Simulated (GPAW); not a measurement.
# Local fields in the dielectric function of GeS (Pnma), part 2 of 2

What do local fields and a kernel do to the response of GeS (Pnma)?

GPAW 26.7.0; PBE and many-body steps on it, plane waves.

So far. Step 4 (ALDA response): The static value is 14.21. Step 5 (RPA response, local-field cutoff (2×6×6 mesh, 218 …): The static value is 14.70.

### Step 6. RPA response, fewer bands (2×6×6 mesh, 25 bands, screening to 50 eV, broadening 0.2 eV)

Level of this step: linear response, RPA, on PBE, plane waves, PAW (GPAW).

The input, run.py:

```python
import json
import numpy as np
from gpaw.mpi import world
from gpaw.response.df import DielectricFunction

df = DielectricFunction('full.gpw',
    ecut=50,
    nbands=25,
    eta=0.2,
    frequencies={'type': 'nonlinear', 'domega0': 0.05, 'omega2': 10.0},
    intraband=False,
    txt='df.txt')
res = {'optical': {}, 'eels': []}
for d in 'xyz':
    y0, y = df.get_dielectric_function(direction=d, xc='RPA', filename=None)
    res['optical'][d] = [y0.real, y0.imag, y.real, y.imag]
res['w'] = df.get_frequencies()
for q_c in []:
    res['eels'].append(df.get_eels_spectrum(q_c=q_c, xc='RPA', filename=None))

if world.rank == 0:
    with open('result.json', 'w') as f:
        json.dump(res, f, default=lambda x: x.tolist())
```

On the command line:

```sh
mpirun -n 4 gpaw python run.py
```

Numbers of over 12 decimals in the logs are rounded to 6 here.

Log:

```text
Using integrator: PointIntegrator
NonLinearFrequencyDescriptor(from 0.000 to 19.707 eV, 218 points)
Nonperiodic BCs:  [False False False]
Using integrator: PointIntegrator
NonLinearFrequencyDescriptor(from 0.000 to 19.707 eV, 218 points)
Nonperiodic BCs:  [False False False]

Calculating chi0 body with:
    Ground state adapter containing:
    Number of spins: 1
    Number of kpoints: 72
    Number of irreducible kpoints: 40
    Number of completely occupied states: 20
    Number of partially occupied states: 20
    Occupied states memory: 7.119140625 M / cpu

[...]
Number of spins: 1
    Number of kpoints: 72
    Number of irreducible kpoints: 40
    Number of completely occupied states: 20
    Number of partially occupied states: 20
    Occupied states memory: 7.119140625 M / cpu

    Linear response parametrization:
    Number of frequency points: 218
    Planewave cutoff: 50.0
    Number of bands: 25
    Number of planewaves: 133
    Broadening (eta): 0.2
Integrating chi0 head and wings.

Symmetries of q_c:
    Direct symmetries (Uq -> q): 2
    Indirect symmetries (TUq -> q): 0
In total 2 allowed symmetries.

  [... matrices ...]
40 groups of equivalent kpoints. 44.444444% reduction.

Integral kind: spectral function wings
```

Elapsed: 5.2 s, on 4 MPI ranks of Arm Neoverse V2, shared host; peak memory 1.4 GiB; 20 s of CPU time.

Numbers from this step:

| Item | Value |
| --- | --- |
| ε at zero frequency | 11.59 |
| the same without local fields | 12.42 |

### Step 7. RPA response, scissors (2×6×6 mesh, 218 bands, screening to 50 eV, broadening 0.2 eV)

Edit run.py of step 6 so:

```diff
@@ -7,3 +7,3 @@
     ecut=50,
-    nbands=25,
+    nbands=218,
     eta=0.2,
@@ -11,2 +11,3 @@
     intraband=False,
+    eshift=1.5,
     txt='df.txt')
```

On the command line:

```sh
mpirun -n 4 gpaw python run.py
```

Log:

```text
Using integrator: PointIntegrator
NonLinearFrequencyDescriptor(from 0.000 to 72.321 eV, 363 points)
Nonperiodic BCs:  [False False False]
Using integrator: PointIntegrator
NonLinearFrequencyDescriptor(from 0.000 to 72.321 eV, 363 points)
Nonperiodic BCs:  [False False False]

Calculating chi0 body with:
    Ground state adapter containing:
    Number of spins: 1
    Number of kpoints: 72
    Number of irreducible kpoints: 40
    Number of completely occupied states: 20
    Number of partially occupied states: 20
    Occupied states memory: 7.119140625 M / cpu

[...]
Number of spins: 1
    Number of kpoints: 72
    Number of irreducible kpoints: 40
    Number of completely occupied states: 20
    Number of partially occupied states: 20
    Occupied states memory: 7.119140625 M / cpu

    Linear response parametrization:
    Number of frequency points: 363
    Planewave cutoff: 50.0
    Number of bands: 218
    Number of planewaves: 133
    Broadening (eta): 0.2
Integrating chi0 head and wings.

Symmetries of q_c:
    Direct symmetries (Uq -> q): 2
    Indirect symmetries (TUq -> q): 0
In total 2 allowed symmetries.

  [... matrices ...]
40 groups of equivalent kpoints. 44.444444% reduction.

Integral kind: spectral function wings
```

Run time: 36 s. Hardware: 4 MPI ranks; peak memory 2.2 GiB.

This step gave:

```yaml
eps_at_zero_frequency: 9.823
the_same_without_local_fields: 10.85
```

The static value is 9.82.

The ε₂ has structure finer than the step of the table below, so its rows give means over 2 eV, whole bins alone (the curve runs from 0 to 39.8 eV). Peaks (eV: height): xx, no local fields 3.4: 22.0, 5.6: 17.1; xx, local fields 3.8: 20.8; yy, no local fields 5.6: 18.9; yy, local fields 5.4: 17.3; zz, no local fields 5.4: 19.7.

RPA, broadening 0.2 eV. Table of ε₂ by photon energy; means over each step:

| photon energy (eV) | xx, no local fields | xx, local fields | yy, no local fields | yy, local fields | zz, no local fields | zz, local fields |
| --- | --- | --- | --- | --- | --- | --- |
| 2 | 1.62 | 1.46 | 0.585 | 0.507 | 0.861 | 0.739 |
| 4 | 16.1 | 15.5 | 10.9 | 9.36 | 10.1 | 8.71 |
| 6 | 14.0 | 10.9 | 15.8 | 14.4 | 15.5 | 13.5 |
| 8 | 6.90 | 5.63 | 7.06 | 6.67 | 6.22 | 5.46 |
| 10 | 3.39 | 3.01 | 3.12 | 2.85 | 3.19 | 2.72 |
| 12 | 2.35 | 2.50 | 1.92 | 1.77 | 2.51 | 2.26 |
| 14 | 1.13 | 1.62 | 1.03 | 1.14 | 1.29 | 1.55 |
| 16 | 0.640 | 0.914 | 0.587 | 0.652 | 0.639 | 0.932 |
| 18 | 0.418 | 0.542 | 0.410 | 0.461 | 0.417 | 0.543 |
| 20 | 0.266 | 0.403 | 0.259 | 0.386 | 0.263 | 0.419 |
| 22 | 0.175 | 0.343 | 0.156 | 0.307 | 0.161 | 0.321 |
| 24 | 0.111 | 0.243 | 0.105 | 0.226 | 0.104 | 0.232 |
| 26 | 0.0765 | 0.171 | 0.0688 | 0.156 | 0.0740 | 0.173 |
| 28 | 0.0543 | 0.120 | 0.0519 | 0.110 | 0.0556 | 0.124 |
| 30 | 0.0407 | 0.0981 | 0.0400 | 0.0943 | 0.0439 | 0.103 |
| 32 | 0.0320 | 0.0742 | 0.0330 | 0.0787 | 0.0313 | 0.0777 |
| 34 | 0.0272 | 0.0562 | 0.0261 | 0.0617 | 0.0253 | 0.0566 |
| 36 | 0.0210 | 0.0437 | 0.0200 | 0.0428 | 0.0203 | 0.0422 |
| 38 | 0.0186 | 0.0329 | 0.0171 | 0.0327 | 0.0172 | 0.0295 |

### Step 8. RPA response, no empty band (2×6×6 mesh, 20 bands, screening to 30 eV, broadening 0.2 eV)

Edit run.py of step 7 so:

```diff
@@ -6,4 +6,4 @@
 df = DielectricFunction('full.gpw',
-    ecut=50,
-    nbands=218,
+    ecut=30,
+    nbands=20,
     eta=0.2,
@@ -11,3 +11,2 @@
     intraband=False,
-    eshift=1.5,
     txt='df.txt')
```

On the command line:

```sh
mpirun -n 4 gpaw python run.py
```

Log:

```text
Using integrator: PointIntegrator
NonLinearFrequencyDescriptor(from 0.000 to 14.734 eV, 184 points)
Nonperiodic BCs:  [False False False]
Using integrator: PointIntegrator
NonLinearFrequencyDescriptor(from 0.000 to 14.734 eV, 184 points)
Nonperiodic BCs:  [False False False]

Calculating chi0 body with:
    Ground state adapter containing:
    Number of spins: 1
    Number of kpoints: 72
    Number of irreducible kpoints: 40
    Number of completely occupied states: 20
    Number of partially occupied states: 20
    Occupied states memory: 7.119140625 M / cpu

[...]
Ground state adapter containing:
    Number of spins: 1
    Number of kpoints: 72
    Number of irreducible kpoints: 40
    Number of completely occupied states: 20
    Number of partially occupied states: 20
    Occupied states memory: 7.119140625 M / cpu

    Linear response parametrization:
    Number of frequency points: 184
    Planewave cutoff: 30.0
    Number of bands: 20
    Number of planewaves: 57
    Broadening (eta): 0.2
Integrating chi0 head and wings.

Symmetries of q_c:
    Direct symmetries (Uq -> q): 2
    Indirect symmetries (TUq -> q): 0
In total 2 allowed symmetries.

  [... matrices ...]
40 groups of equivalent kpoints. 44.444444% reduction.

Integral kind: spectral function wings
```

The job ended after 3.6 s (4 MPI ranks; peak memory 0.91 GiB; 14 s of CPU time).

This step gave:

```
ε at zero frequency           : 1
the same without local fields : 1
```

The run ended normally, though the input holds a fault or crude settings.

The fault put into this input: no empty band.

### Step 9. The runs together

Times are wall times on 4 MPI ranks of Arm Neoverse V2, shared host, good to a factor of about two.

| run | ε(0) | without local fields | time |
| --- | --- | --- | --- |
| RPA response | 13.57 | 15.19 | 83 s |
| ALDA response | 14.21 | 15.19 | 65 s |
| RPA response, local-field cutoff (2×6×6 mesh, 218 bands, screening to 15 eV, broadening 0.2 eV) | 14.70 | 15.19 | 48 s |
| RPA response, fewer bands (2×6×6 mesh, 25 bands, screening to 50 eV, broadening 0.2 eV) | 11.59 | 12.42 | 5.2 s |
| RPA response, scissors (2×6×6 mesh, 218 bands, screening to 50 eV, broadening 0.2 eV) | 9.82 | 10.85 | 36 s |

### Step 10. Summary of results

| Property | Result |
| --- | --- |
| RPA response | ε(0) 13.57 |
| ALDA response | ε(0) 14.21 |
| RPA response, local-field cutoff (2×6×6 mesh, 218 bands, screening to 15 eV, broadening 0.2 eV) | ε(0) 14.70 |
| RPA response, fewer bands (2×6×6 mesh, 25 bands, screening to 50 eV, broadening 0.2 eV) | ε(0) 11.59 |
| RPA response, scissors (2×6×6 mesh, 218 bands, screening to 50 eV, broadening 0.2 eV) | ε(0) 9.82 |

**Reading.** In the optical limit the electronic ε(0) is 13.57, against 15.19 without local fields. ALDA response: ε(0) = 14.21. RPA response, local-field cutoff (2×6×6 mesh, 218 bands, screening to 15 eV, broadening 0.2 eV): ε(0) = 14.70. RPA response, fewer bands (2×6×6 mesh, 25 bands, screening to 50 eV, broadening 0.2 eV): ε(0) = 11.59. RPA response, scissors (2×6×6 mesh, 218 bands, screening to 50 eV, broadening 0.2 eV): ε(0) = 9.82. ε(0) converges slowly with a Γ-centred mesh, and this one is not shown settled. Unless a shift is named, the levels are those of the density functional, and only a kernel with a long-range part can bind an exciton.

[Paths, hosts, dates, memory and timing lines, banners, echoed tables and standing remarks are left out of the program output.]

[Logs are printed without paths, hosts, clocks, repeated set-up lines and the standing remarks that a program may print on its own settings, such as how far it seeks lower states.]

[Runs of the session that timed out or met a known fault of the program may be left out.]

[Hosts, paths, dates, database ids (printed as entryN), source tags and the programs' standing remarks are cut or masked in the printed files.]
